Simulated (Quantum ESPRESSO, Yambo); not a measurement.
# PbO (Massicot): G0W0 in Yambo against the screening cutoff, part 2 of 2

How does the gap of PbO (Massicot) converge in the screening cutoff?

Yambo 5.3.0; PBEsol and many-body steps on it, plane waves. Known limits of the many-body steps: not at the basis limit; no spin-orbit coupling; coarse k mesh.

So far. Step 2 (1.5 Ha): The gap on the mesh goes from 2.36 eV to 2.96 eV, a correction of +0.60 eV. Step 3 (2.25 Ha): Against the run before, the gap moves by −0.028 eV.

**4. 4.5 Ha**

Level of this step: G0W0 on PBEsol, plane waves, norm-conserving pseudopotentials (Yambo).

Contents of gw9.in:

```
HF_and_locXC
gw0
dyson
ppa
em1d
rim_cut
RandQpts= 1000000
RandGvec= 1 RL
EXXRLvcs= 76 Ry
VXCRLvcs= 304 Ry
Chimod= "HARTREE"
% BndsRnXp
 1 | 131 |
%
NGsBlkXp= 9 Ry
% LongDrXp
 1 | 1 | 1 |
%
% GbndRnge
 1 | 131 |
%
DysSolver= "n"
ExtendOut
PPAPntXp= 27.21138 eV
% QPkrange
 7 | 7 | 55 | 58 |
 11 | 11 | 55 | 58 |
 1 | 1 | 55 | 58 |
%
```

Launch:

```
> OMP_NUM_THREADS=2 mpirun -n 4 yambo -F gw9.in -J gw9 -C gw9 > gw9.log
```

The log of the run:

```text
 Yambo, version 5.3.0

 [02] CORE Variables Setup
 =========================

  [... cell, symmetries and grids as in the set-up ...]

  [02.05] Energies & Occupations
  ==============================

  [X] === General ===
  [X] Electronic Temperature                        :  0.000000  0.000000 [eV K]
  [X] Bosonic    Temperature                        :  0.000000  0.000000 [eV K]
  [X] Finite Temperature mode                       : no
  [X] El. density                                   :  0.72832E+24 [cm-3]
[...]
QP @ state[ 2 ] b range                          :   55   58
   QP @ state[ 3 ] K range                          :  11  11
   QP @ state[ 3 ] b range                          :   55   58
   GF energies kind                                 : Perdew, Burke & Ernzerhof SOL(X)+Perdew, Burke & Ernzerhof SOL(C)
   GF WF`s kind                                     : Perdew, Burke & Ernzerhof SOL(X)+Perdew, Burke & Ernzerhof SOL(C)
   Xs energies kind                                 : Perdew, Burke & Ernzerhof SOL(X)+Perdew, Burke & Ernzerhof SOL(C)
   Xs WF`s kind                                     : Perdew, Burke & Ernzerhof SOL(X)+Perdew, Burke & Ernzerhof SOL(C)

 [11] Game Over & Game summary
```

Numbers from this step:

```yaml
g0w0_gap_on_the_points_computed: 2.921 eV
starting_gap_on_the_mesh: 2.360 eV
k_of_the_valence_top: 0, 0, 0
k_of_the_conduction_bottom: -0.5, -0.5, 0.25
least_direct_g0w0_gap_on_the_computed_points: 3.367 eV
```

Against the run before, the gap moves by −0.007 eV.

**5. 5.5 Ha**

gw10.in, as its differences from gw9.in of step 4:

```diff
@@ -14,3 +14,3 @@
 %
-NGsBlkXp= 9 Ry
+NGsBlkXp= 11 Ry
 % LongDrXp
```

Launch:

```
> OMP_NUM_THREADS=2 mpirun -n 4 yambo -F gw10.in -J gw10 -C gw10 > gw10.log
```

The log of the run:

```text
 Yambo, version 5.3.0

 [02] CORE Variables Setup
 =========================

  [... cell, symmetries and grids as in the set-up ...]

  [02.05] Energies & Occupations
  ==============================

  [X] === General ===
  [X] Electronic Temperature                        :  0.000000  0.000000 [eV K]
  [X] Bosonic    Temperature                        :  0.000000  0.000000 [eV K]
  [X] Finite Temperature mode                       : no
  [X] El. density                                   :  0.72832E+24 [cm-3]
[...]
QP @ state[ 2 ] b range                          :   55   58
   QP @ state[ 3 ] K range                          :  11  11
   QP @ state[ 3 ] b range                          :   55   58
   GF energies kind                                 : Perdew, Burke & Ernzerhof SOL(X)+Perdew, Burke & Ernzerhof SOL(C)
   GF WF`s kind                                     : Perdew, Burke & Ernzerhof SOL(X)+Perdew, Burke & Ernzerhof SOL(C)
   Xs energies kind                                 : Perdew, Burke & Ernzerhof SOL(X)+Perdew, Burke & Ernzerhof SOL(C)
   Xs WF`s kind                                     : Perdew, Burke & Ernzerhof SOL(X)+Perdew, Burke & Ernzerhof SOL(C)

 [11] Game Over & Game summary
```

Numbers from this step:

```yaml
g0w0_gap_on_the_points_computed: 2.918 eV
starting_gap_on_the_mesh: 2.360 eV
k_of_the_valence_top: 0, 0, 0
k_of_the_conduction_bottom: -0.5, -0.5, 0.25
least_direct_g0w0_gap_on_the_computed_points: 3.366 eV
```

Against the run before, the gap moves by −0.003 eV.

**6. 7 Ha**

gw11.in, as its differences from gw10.in of step 5:

```diff
@@ -14,3 +14,3 @@
 %
-NGsBlkXp= 11 Ry
+NGsBlkXp= 14 Ry
 % LongDrXp
```

Launch:

```
> OMP_NUM_THREADS=2 mpirun -n 4 yambo -F gw11.in -J gw11 -C gw11 > gw11.log
```

The log of the run:

```text
 Yambo, version 5.3.0

 [02] CORE Variables Setup
 =========================

  [... cell, symmetries and grids as in the set-up ...]

  [02.05] Energies & Occupations
  ==============================

  [X] === General ===
  [X] Electronic Temperature                        :  0.000000  0.000000 [eV K]
  [X] Bosonic    Temperature                        :  0.000000  0.000000 [eV K]
  [X] Finite Temperature mode                       : no
  [X] El. density                                   :  0.72832E+24 [cm-3]
[...]
QP @ state[ 2 ] b range                          :   55   58
   QP @ state[ 3 ] K range                          :  11  11
   QP @ state[ 3 ] b range                          :   55   58
   GF energies kind                                 : Perdew, Burke & Ernzerhof SOL(X)+Perdew, Burke & Ernzerhof SOL(C)
   GF WF`s kind                                     : Perdew, Burke & Ernzerhof SOL(X)+Perdew, Burke & Ernzerhof SOL(C)
   Xs energies kind                                 : Perdew, Burke & Ernzerhof SOL(X)+Perdew, Burke & Ernzerhof SOL(C)
   Xs WF`s kind                                     : Perdew, Burke & Ernzerhof SOL(X)+Perdew, Burke & Ernzerhof SOL(C)

 [11] Game Over & Game summary
```

Numbers from this step:

```
G0W0 gap on the points computed              : 2.911 eV
starting gap on the mesh                     : 2.360 eV
k of the valence top                         : 0, 0, 0
k of the conduction bottom                   : -0.5, -0.5, 0.25
least direct G0W0 gap on the computed points : 3.361 eV
```

Against the run before, the gap moves by −0.006 eV.

**7. Side by side**

```csv
run,mesh,bands,screening cutoff (eV),DFT gap (eV),gap on the mesh (eV),direct (eV)
1.5 Ha,2×2×4,131,40.8,2.360,2.956,3.390
2.25 Ha,2×2×4,131,61.2,2.360,2.928,3.358
4.5 Ha,2×2×4,131,122.5,2.360,2.921,3.367
5.5 Ha,2×2×4,131,149.7,2.360,2.918,3.366
7 Ha,2×2×4,131,190.5,2.360,2.911,3.361
```

**8. Outcome**

| Item | Value |
| --- | --- |
| 1.5 Ha | 2.956 eV |
| 2.25 Ha | 2.928 eV |
| 4.5 Ha | 2.921 eV |
| 5.5 Ha | 2.918 eV |
| 7 Ha | 2.911 eV |
| known limits | not at the basis limit; no spin-orbit coupling; coarse k mesh |

In words: The setting moved: screening cutoff. From 1.5 Ha to 7 Ha the gap moves by −0.04 eV. It holds to 0.03 eV from 2.25 Ha on. Bands and screening cutoff are coupled, so a series along one setting does not show full convergence. Bands and cutoff are finite, so the gap is not at the basis limit. The miss can reach some tenths of an eV and take either sign; the mesh is an error of its own. In the G0W0 runs levels were corrected at 3 k points alone, so a gap called «on the mesh» is the least over those, and an edge elsewhere would be missed. A denser mesh or path gives a starting gap of 2.07 eV: the GW mesh misses a band edge, so its gaps are not the fundamental one. The 2×2×4 mesh is coarse for this cell, which bears on the long-range parts of exchange and screening. Where an edge is built on 6p states of lead, bismuth or thallium, scalar-relativistic gaps usually stand too wide, by a few tenths to over one eV. The many-body steps are scalar-relativistic: spin-orbit coupling is not in them.

[Paths, hosts, dates, memory and timing lines, banners, echoed tables and standing remarks are left out of the program output.]

[Logs are printed without paths, hosts, clocks, repeated set-up lines and the standing remarks that a program may print on its own settings, such as how far it seeks lower states.]

[Runs of the session that timed out or met a known fault of the program may be left out.]

[Hosts, paths, dates, database ids (printed as entryN), source tags and the programs' standing remarks are cut or masked in the printed files.]

[This study's Quantum ESPRESSO runs used version 7.5.]
